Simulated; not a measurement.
Rows from a G0W0 calculation on GaSe (layers cut from the bulk crystal) (G0W0 on PBEsol, plane waves, PAW; PAW set soft_1; 6×6×1 mesh, 765 empty bands, screening to 70 eV, PAW set soft_1 files), in eV. Spin-orbit coupling is left out.

```
row                      k  band   start       Σx  Σc at the solution      Vxc
  A  (0.333, 0.333, 0.000)    v1  -7.137  -16.740               1.927  -14.255
  B  (0.333, 0.333, 0.000)    c1  -3.630   -6.989              -3.300  -10.633
  C                      Γ    v1  -5.469  -16.040               1.132  -14.488
  D                      Γ    c1  -3.741  -10.608              -3.313  -14.668
  E  (0.333, 0.333, 0.000)    c2  -3.217   -7.438              -3.386  -11.208
  F                      Γ    c2  -3.129  -10.739              -3.392  -14.905
```

**Question.** Give the quasiparticle energies and the shift of each level.

The quasiparticle equation reads E = start + Σx + Σc(E) − Vxc.

```csv
row,E (eV),shift (eV)
A,-7.695,−0.558
B,-3.286,+0.344
C,-5.888,−0.419
D,-2.995,+0.746
E,-2.833,+0.384
F,-2.355,+0.773
```

The gap over the computed points goes from 1.67 eV to 2.60 eV.

Limits: not at the basis limit; coarse mesh for a sheet; no spin-orbit coupling.

Wall times in the study that this comes from, which may hold more runs than are used here (GaSe, 4 to 12 atoms, cutoff 420 eV), all on 1 × NVIDIA H100 80GB HBM3 (shared by up to 6 runs) with 3 threads of AMD EPYC 7R13 (Zen 3), shared host:

| run | level | k-mesh | empty bands | screening cutoff | frequencies | runs | wall time |
| --- | --- | --- | --- | --- | --- | --- | --- |
| SCF and bands | PBEsol | 6×6×1 | – | – | – | 3 | 10 to 15 s each |
| SCF | PBEsol | 9×9×1 | – | – | – | 3 | 8.3 to 17 s each |
| G0W0 | PBEsol | 6×6×1 | 207 to 1008 | 38 eV to 70 eV | contour deformation | 6 | 19 s to 2.2 min each |
| SCF and bands | HSE06 | 6×6×1 | – | – | – | 3 | 32 s to 2.8 min each |
| SCF and bands | PBEsol, spin-orbit | 6×6×1 | – | – | – | 3 | 5.9 to 18 s each |

[Paths, hosts, dates, memory and timing lines, banners, echoed tables and standing remarks are left out of the program output.]

[Logs are printed without paths, hosts, clocks, repeated set-up lines and the standing remarks that a program may print on its own settings, such as how far it seeks lower states.]

[Runs of the session that timed out or met a known fault of the program may be left out.]

[Cells called generated may have been cut or substituted from an entry of the Crystallography Open Database or the Materials Project.]

[Hosts, paths, dates, database ids (printed as entryN), source tags and the programs' standing remarks are cut or masked in the printed files.]
